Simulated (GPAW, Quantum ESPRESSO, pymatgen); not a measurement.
**How much do settings and programs move the PBE cell of V?**

A determination of V (Journal of the Electrochemical Society 107 69 1960; from the Crystallography Open Database) has the symmetry Im-3m by its coordinates and, in the standard setting, a = 3.0241 Å, at 298.15 K. Of 7 other database entries left by a screen for date, conditions and known doubts (one for each paper, copies merged, outliers from papers on other subjects dropped), 7 agree within 0.3 % on the edges; their volumes differ by -0.7 to +0.4 %. The database also has entries of this formula in Fm-3m, which weren't examined. The runs start from another database entry of the same phase, not among these (a = 3.0259 Å). The calculations give a static lattice, without the thermal and zero-point expansion that the measured cell holds, so a cell somewhat smaller than measured can be the better one. Before PBE is judged against this, how far do numerical settings and the program move its result?

Program: Quantum ESPRESSO 7.5. Level of theory: plane-wave DFT, scalar-relativistic, without spin-orbit coupling; levels PBE, program as each step says. Results are calculated unless marked as measured.

**1. Starting point**

It takes space group Im-3m (No. 229, cubic). Conventional cell: a = 3.026 Å, b = 3.026 Å, c = 3.026 Å, α = 90.00°, β = 90.00°, γ = 90.00°. Nearest to V lie 8 V at 2.62 Å.

As a file:

```cif
data_structure
_symmetry_space_group_name_H-M 'Im-3m'
_symmetry_Int_Tables_number 229
_cell_length_a 3.0259
_cell_length_b 3.0259
_cell_length_c 3.0259
_cell_angle_alpha 90.000
_cell_angle_beta 90.000
_cell_angle_gamma 90.000
_cell_volume 27.71
loop_
_atom_site_label
_atom_site_type_symbol
_atom_site_symmetry_multiplicity
_atom_site_Wyckoff_symbol
_atom_site_fract_x
_atom_site_fract_y
_atom_site_fract_z
_atom_site_occupancy
V1 V 2 a 0.00000 0.00000 0.00000 1
```

**2. PBE, the base run (Quantum ESPRESSO, GBRV 1.5 ultrasoft)**

The work starts with PBE at the base settings of this series. The cutoff is 544 eV.

Input file pw.in:

```
&control
  calculation = 'vc-relax'
  pseudo_dir = './'
  outdir = './tmp'
  disk_io = 'none'
  tstress = .true.
  tprnfor = .true.
  forc_conv_thr = 3.89e-04
  etot_conv_thr = 1.0e-4
  nstep = 60
/
&system
  ibrav = 0
  nat = 1
  ntyp = 1
  ecutwfc = 40
  ecutrho = 240
  occupations = 'smearing'
  smearing = 'fd'
  degauss = 0.00367
/
&electrons
  conv_thr = 5.0e-09
  mixing_beta = 0.4
  electron_maxstep = 120
/
&ions
/
&cell
  press_conv_thr = 0.15
/
ATOMIC_SPECIES
  V 50.941 v_pbe_v1.4.uspp.F.UPF
CELL_PARAMETERS angstrom
  -1.51294500 1.51294500 1.51294500
  1.51294500 -1.51294500 1.51294500
  1.51294500 1.51294500 -1.51294500
ATOMIC_POSITIONS crystal
  V 0.00000000 0.00000000 0.00000000
K_POINTS automatic
  15 15 15 0 0 0
```

Run with:

```sh
> OMP_NUM_THREADS=1 mpirun -n 4 pw.x -nk 4 -in pw.in > pw.x.log
```

The program printed:

```text
Program PWSCF v.7.5 starts

     This program is part of the open-source Quantum ESPRESSO suite
     for quantum simulation of materials; please cite
         "P. Giannozzi et al., J. Phys.:Condens. Matter 21 395502 (2009);
         "P. Giannozzi et al., J. Phys.:Condens. Matter 29 465901 (2017);
         "P. Giannozzi et al., J. Chem. Phys. 152 154105 (2020);
          URL
     in publications or presentations arising from this work. More details at

     Parallel version (MPI & OpenMP), running on       4 processor cores
     Number of MPI processes:                 4
     Threads/MPI process:                     1

     MPI processes distributed on     1 nodes
     120574 MiB available memory on the printing compute node when the environment starts

     Current dimensions of program PWSCF are:
     Max number of different atomic species (ntypx) = 10
     Max number of k-points (npk) =  40000
     Max angular momentum in pseudopotentials (lmaxx) =  4
     Message from routine setup:
     using ibrav=0 with symmetry is DISCOURAGED, use correct ibrav instead

     K-points division:     npool     =       4
     Subspace diagonalization in iterative solution of the eigenvalue problem:
     a serial algorithm will be used

     G-vector sticks info
     --------------------
     sticks:   dense  smooth     PW     G-vecs:    dense   smooth      PW
     Sum         449     291     99                 5895     3151     675

     Using Slab Decomposition

     bravais-lattice index     =            0
     lattice parameter (alat)  =       4.9520  a.u.
     unit-cell volume          =      93.4816 (a.u.)^3
     number of atoms/cell      =            1
     number of atomic types    =            1
     number of electrons       =        13.00
     number of Kohn-Sham states=           11
     kinetic-energy cutoff     =      40.0000  Ry
     charge density cutoff     =     240.0000  Ry
     scf convergence threshold =      5.0E-09
     mixing beta               =       0.4000
     number of iterations used =            8  plain     mixing
     energy convergence thresh.=      1.0E-04
     force convergence thresh. =      3.9E-04
     press convergence thresh. =      1.5E-01
     Exchange-correlation=  SLA  PW   PBX  PBC
                           (   1   4   3   4   0   0   0)
     nstep                     =           60

     celldm(1)=   4.952023  celldm(2)=   0.000000  celldm(3)=   0.000000
     celldm(4)=   0.000000  celldm(5)=   0.000000  celldm(6)=   0.000000

     crystal axes: (cart. coord. in units of alat)
               a(1) = (  -0.577350   0.577350   0.577350 )
               a(2) = (   0.577350  -0.577350   0.577350 )
               a(3) = (   0.577350   0.577350  -0.577350 )

     reciprocal axes: (cart. coord. in units 2 pi/alat)
               b(1) = ( -0.000000  0.866025  0.866025 )
               b(2) = (  0.866025 -0.000000  0.866025 )
               b(3) = (  0.866025  0.866025  0.000000 )

     PseudoPot. # 1 for V  read from file:
     ./v_pbe_v1.4.uspp.F.UPF
     Pseudo is Ultrasoft + core correction, Zval = 13.0
     Generated by new atomic code, or converted to UPF format
     Using radial grid of  853 points,  6 beta functions with:
                l(1) =   0
                l(2) =   0
                l(3) =   1
                l(4) =   1
                l(5) =   2
                l(6) =   2
     Q(r) pseudized with  8 coefficients,  rinner =    1.100   1.100   1.100
                                                       1.100   1.100

     atomic species   valence    mass     pseudopotential
     V                13.00    50.94100     V ( 1.00)

     48 Sym. Ops., with inversion, found

   Cartesian axes

     site n.     atom                  positions (alat units)
         1        V      tau(   1) = (   0.0000000   0.0000000   0.0000000  )

     number of k points=   120  Fermi-Dirac smearing, width (Ry)=  0.0037
     [... k-point list left out ...]

     Dense  grid:     5895 G-vectors     FFT dimensions: (  25,  25,  25)

     Smooth grid:     3151 G-vectors     FFT dimensions: (  20,  20,  20)

     Estimated max dynamical RAM per process >      12.73 MB

     Estimated total dynamical RAM >      46.60 MB

     Check: negative core charge=   -0.000010

     Initial potential from superposition of free atoms

     starting charge      12.9988, renormalised to      13.0000

     negative rho (up, down):  1.309E-03 0.000E+00
     Starting wfcs are   10 randomized atomic wfcs +    1 random wfcs

     total cpu time spent up to now is        1.4 secs

     per-process dynamical memory:    13.0 Mb

     Self-consistent Calculation

     iteration #  1     ecut=    40.00 Ry     beta= 0.40
     Davidson diagonalization with overlap
     ethr =  1.00E-02,  avg # of iterations =  3.0

     Threshold (ethr) on eigenvalues was too large:
     Diagonalizing with lowered threshold

     Davidson diagonalization with overlap
     ethr =  5.73E-04,  avg # of iterations =  1.0

     negative rho (up, down):  1.532E-03 0.000E+00

     total cpu time spent up to now is        1.9 secs

     total energy              =    -145.05589343 Ry
     estimated scf accuracy    <       0.07776996 Ry

     iteration #  2     ecut=    40.00 Ry     beta= 0.40
[...]
Using Slab Decomposition

     bravais-lattice index     =            0
     lattice parameter (alat)  =       4.9520  a.u.
     unit-cell volume          =      90.6569 (a.u.)^3
     number of atoms/cell      =            1
     number of atomic types    =            1
     number of electrons       =        13.00
     number of Kohn-Sham states=           11
     kinetic-energy cutoff     =      40.0000  Ry
     charge density cutoff     =     240.0000  Ry
     scf convergence threshold =      5.0E-11
     mixing beta               =       0.4000
     number of iterations used =            8  plain     mixing
     press convergence thresh. =      1.5E-01
     Exchange-correlation=  SLA  PW   PBX  PBC
                           (   1   4   3   4   0   0   0)

     celldm(1)=   4.952023  celldm(2)=   0.000000  celldm(3)=   0.000000
     celldm(4)=   0.000000  celldm(5)=   0.000000  celldm(6)=   0.000000

     crystal axes: (cart. coord. in units of alat)
               a(1) = (  -0.571476   0.571476   0.571476 )
               a(2) = (   0.571476  -0.571476   0.571476 )
               a(3) = (   0.571476   0.571476  -0.571476 )

     reciprocal axes: (cart. coord. in units 2 pi/alat)
               b(1) = ( -0.000000  0.874928  0.874928 )
               b(2) = (  0.874928 -0.000000  0.874928 )
               b(3) = (  0.874928  0.874928  0.000000 )

     PseudoPot. # 1 for V  read from file:
     ./v_pbe_v1.4.uspp.F.UPF
     Pseudo is Ultrasoft + core correction, Zval = 13.0
     Generated by new atomic code, or converted to UPF format
     Using radial grid of  853 points,  6 beta functions with:
                l(1) =   0
                l(2) =   0
                l(3) =   1
                l(4) =   1
                l(5) =   2
                l(6) =   2
     Q(r) pseudized with  8 coefficients,  rinner =    1.100   1.100   1.100
                                                       1.100   1.100

     atomic species   valence    mass     pseudopotential
     V                13.00    50.94100     V ( 1.00)

     48 Sym. Ops., with inversion, found

   Cartesian axes

     site n.     atom                  positions (alat units)
         1        V      tau(   1) = (   0.0000000   0.0000000   0.0000000  )

     number of k points=   120  Fermi-Dirac smearing, width (Ry)=  0.0037
     [... k-point list left out ...]

     Dense  grid:     5721 G-vectors     FFT dimensions: (  25,  25,  25)

     Smooth grid:     3055 G-vectors     FFT dimensions: (  20,  20,  20)

     Estimated max dynamical RAM per process >      12.50 MB

     Estimated total dynamical RAM >      45.82 MB

     Check: negative core charge=   -0.000010

     Initial potential from superposition of free atoms

     starting charge      12.9988, renormalised to      13.0000

[...]
Starting wfcs are   10 randomized atomic wfcs +    1 random wfcs

[...]
per-process dynamical memory:    18.5 Mb

     Self-consistent Calculation

[...]
total energy              =    -145.07529724 Ry
[...]
iteration #  5     ecut=    40.00 Ry     beta= 0.40
     Davidson diagonalization with overlap
     ethr =  3.41E-07,  avg # of iterations =  2.0

[...]
total cpu time spent up to now is        9.4 secs

     total energy              =    -145.07531061 Ry
     estimated scf accuracy    <       0.00000727 Ry

     iteration #  6     ecut=    40.00 Ry     beta= 0.40
     Davidson diagonalization with overlap
     ethr =  5.59E-08,  avg # of iterations =  1.9

[...]
total cpu time spent up to now is        9.7 secs

     total energy              =    -145.07531232 Ry
     estimated scf accuracy    <       0.00000012 Ry

     iteration #  7     ecut=    40.00 Ry     beta= 0.40
     Davidson diagonalization with overlap
     ethr =  9.26E-10,  avg # of iterations =  2.0

     negative rho (up, down):  1.563E-03 0.000E+00

     total cpu time spent up to now is        9.9 secs

     total energy              =    -145.07531235 Ry
     estimated scf accuracy    <          3.2E-10 Ry

     iteration #  8     ecut=    40.00 Ry     beta= 0.40
     Davidson diagonalization with overlap
     ethr =  2.49E-12,  avg # of iterations =  1.9

     negative rho (up, down):  1.563E-03 0.000E+00

     total cpu time spent up to now is       10.2 secs

     total energy              =    -145.07531235 Ry
     estimated scf accuracy    <          2.1E-10 Ry

     iteration #  9     ecut=    40.00 Ry     beta= 0.40
     Davidson diagonalization with overlap
     ethr =  1.59E-12,  avg # of iterations =  2.0

     negative rho (up, down):  1.563E-03 0.000E+00

     total cpu time spent up to now is       10.4 secs

     End of self-consistent calculation
     [... eigenvalues left out ...]
     the Fermi energy is    16.6576 ev

!    total energy              =    -145.07531235 Ry
     estimated scf accuracy    <          1.4E-11 Ry
     smearing contrib. (-TS)   =      -0.00092486 Ry
     internal energy E=F+TS    =    -145.07438749 Ry

     The total energy is F=E-TS. E is the sum of the following terms:
     one-electron contribution =     -45.95280624 Ry
     hartree contribution      =      29.18831254 Ry
     xc contribution           =     -19.64575118 Ry
     ewald contribution        =    -108.66414261 Ry

     convergence has been achieved in   9 iterations

     negative rho (up, down):  1.563E-03 0.000E+00

     Forces acting on atoms (cartesian axes, Ry/au):

     atom    1 type  1   force =     0.00000000    0.00000000    0.00000000

     Total force =     0.000000     Total SCF correction =     0.000000

     Computing stress (Cartesian axis) and pressure

     negative rho (up, down):  1.563E-03 0.000E+00
          total   stress  (Ry/bohr**3)                   (kbar)     P=       -0.06
  -0.00000043   0.00000000   0.00000000           -0.06        0.00        0.00
   0.00000000  -0.00000043   0.00000000            0.00       -0.06        0.00
   0.00000000   0.00000000  -0.00000043            0.00        0.00       -0.06

     Message from routine punch:
     Nothing written, as per user request (disk_io='none')

     [... timings left out ...]
=------------------------------------------------------------------------------=
   JOB DONE.
=------------------------------------------------------------------------------=
```

Wall time 12 s (4 MPI ranks of Intel Xeon at 2.50GHz (Skylake/Cascade Lake), shared host); peak memory 0.24 GiB; 45 s of CPU time.

Step by step:

```
step  energy less that of the first step (eV)  largest force (eV/Å)  volume (Å³)
   1                                   0.0000                0.0000        13.85
   2                                  -0.0070                0.0000        13.49
   3                                  -0.0071                0.0000        13.43
   4                                  -0.0071                0.0000        13.43
   5                                  -0.0070                0.0000        13.43
```

```
conventional cell, symmetrised  before  after  change
                         a (Å)   3.026  2.995  -1.0 %
                         b (Å)   3.026  2.995  -1.0 %
                         c (Å)   3.026  2.995  -1.0 %
              volume (Å³/atom)   13.85  13.43  -3.0 %
```

The relaxed structure:

```
CELL_PARAMETERS angstrom
-1.49755 1.49755 1.49755
1.49755 -1.49755 1.49755
1.49755 1.49755 -1.49755
ATOMIC_POSITIONS crystal
V 0.00000 0.00000 0.00000
```

Quantum ESPRESSO ends a cell relaxation with one calculation on a basis chosen anew, whose energy isn't comparable with those of the walk. The program keeps the symmetry of the start, so no distortion to lower symmetry was tested.

Conventional cell: a = 2.9951 Å (-0.96 %); volume 13.434 Å³ an atom.

PBE: volume error -2.8 %.

**3. PBE, k-mesh 8×8×8**

This run takes the base input with another k-mesh, to see whether the cell has converged in Brillouin-zone sampling.

pw.in: that of step 2 with these lines changed.

```diff
@@ -40,2 +40,2 @@
 K_POINTS automatic
-  15 15 15 0 0 0
+  8 8 8 0 0 0
```

The program printed:

```text
[banner, memory and clock lines left out]
Program PWSCF v.7.5 starts

          URL

     Message from routine setup:
     using ibrav=0 with symmetry is DISCOURAGED, use correct ibrav instead

     G-vector sticks info

     bravais-lattice index     =            0
     lattice parameter (alat)  =       4.9520  a.u.
     unit-cell volume          =      93.4816 (a.u.)^3
     number of atoms/cell      =            1
[...]
Computing stress (Cartesian axis) and pressure

     negative rho (up, down):  1.549E-03 0.000E+00
          total   stress  (Ry/bohr**3)                   (kbar)     P=       -0.02
[...]
0.00000000  -0.00000014   0.00000000            0.00       -0.02        0.00
   0.00000000   0.00000000  -0.00000014            0.00        0.00       -0.02

     Message from routine punch:
     Nothing written, as per user request (disk_io='none')

     [... timings left out ...]
[key lines of the parts left out:]
!    total energy              =    -145.07617354 Ry
the Fermi energy is    16.7816 ev
convergence has been achieved in   9 iterations
```

Run time: 5.7 s. Hardware: 4 MPI ranks; peak memory 0.23 GiB; 21 s of CPU time.

Conventional cell: a = 2.9895 Å (-1.14 %); volume 13.359 Å³ an atom.

PBE, k-mesh 8×8×8: volume error -3.4 %, against -2.8 % for PBE; the edges move by 0.19 % at most.

**4. PBE, cutoff 735 eV**

This run takes the base input with another plane-wave cutoff, for wavefunctions and density alike. Stress converges more slowly with the basis than energy does, so cells feel a low cutoff first.

pw.in: that of step 3 with these lines changed.

```diff
@@ -15,4 +15,4 @@
   ntyp = 1
-  ecutwfc = 40
-  ecutrho = 240
+  ecutwfc = 54
+  ecutrho = 324
   occupations = 'smearing'
@@ -40,2 +40,2 @@
 K_POINTS automatic
-  8 8 8 0 0 0
+  15 15 15 0 0 0
```

The program printed:

```text
[banner, memory and clock lines left out]
Program PWSCF v.7.5 starts

          URL

     Message from routine setup:
     using ibrav=0 with symmetry is DISCOURAGED, use correct ibrav instead

     G-vector sticks info

     bravais-lattice index     =            0
     lattice parameter (alat)  =       4.9520  a.u.
     unit-cell volume          =      93.4816 (a.u.)^3
     number of atoms/cell      =            1
[...]
Computing stress (Cartesian axis) and pressure

     negative rho (up, down):  8.823E-04 0.000E+00
          total   stress  (Ry/bohr**3)                   (kbar)     P=        0.09
[...]
-0.00000000   0.00000062  -0.00000000           -0.00        0.09       -0.00
  -0.00000000  -0.00000000   0.00000062           -0.00       -0.00        0.09

     Message from routine punch:
     Nothing written, as per user request (disk_io='none')

     [... timings left out ...]
[key lines of the parts left out:]
!    total energy              =    -145.07541282 Ry
the Fermi energy is    16.6592 ev
convergence has been achieved in   9 iterations
```

The job ended after 25 s (4 MPI ranks; peak memory 0.26 GiB; 97 s of CPU time).

Conventional cell: a = 2.9950 Å (-0.96 %); volume 13.432 Å³ an atom.

PBE, cutoff 735 eV: volume error -2.9 %, against -2.8 % for PBE; the edges move by 0.00 % at most.

**5. PBE, k-mesh 11×11×11**

This run takes the base input with another k-mesh, to see whether the cell has converged in Brillouin-zone sampling.

pw.in: that of step 4 with these lines changed.

```diff
@@ -15,4 +15,4 @@
   ntyp = 1
-  ecutwfc = 54
-  ecutrho = 324
+  ecutwfc = 40
+  ecutrho = 240
   occupations = 'smearing'
@@ -40,2 +40,2 @@
 K_POINTS automatic
-  15 15 15 0 0 0
+  11 11 11 0 0 0
```

The program printed:

```text
[banner, memory and clock lines left out]
Program PWSCF v.7.5 starts

          URL

     Message from routine setup:
     using ibrav=0 with symmetry is DISCOURAGED, use correct ibrav instead

     G-vector sticks info

     bravais-lattice index     =            0
     lattice parameter (alat)  =       4.9520  a.u.
     unit-cell volume          =      93.4816 (a.u.)^3
     number of atoms/cell      =            1
[...]
Computing stress (Cartesian axis) and pressure

     negative rho (up, down):  1.568E-03 0.000E+00
          total   stress  (Ry/bohr**3)                   (kbar)     P=       -0.04
[...]
-0.00000000  -0.00000026  -0.00000000           -0.00       -0.04       -0.00
  -0.00000000   0.00000000  -0.00000026           -0.00        0.00       -0.04

     Message from routine punch:
     Nothing written, as per user request (disk_io='none')

     [... timings left out ...]
[key lines of the parts left out:]
!    total energy              =    -145.07507608 Ry
the Fermi energy is    16.5874 ev
convergence has been achieved in  10 iterations
```

It took 7.5 s on 4 MPI ranks; peak memory 0.24 GiB.

Conventional cell: a = 2.9973 Å (-0.89 %); volume 13.463 Å³ an atom.

PBE, k-mesh 11×11×11: volume error -2.6 %, against -2.8 % for PBE; the edges move by 0.07 % at most.

(Part 1 of 2 ends here.)

[Logs are printed without paths, hosts, clocks, repeated set-up lines and the standing remarks that a program may print on its own settings, such as how far it seeks lower states.]

[Hosts, paths, dates, database ids (printed as entryN), source tags and the programs' standing remarks are cut or masked in the printed files.]

[Quantum ESPRESSO's closing line is left out.]
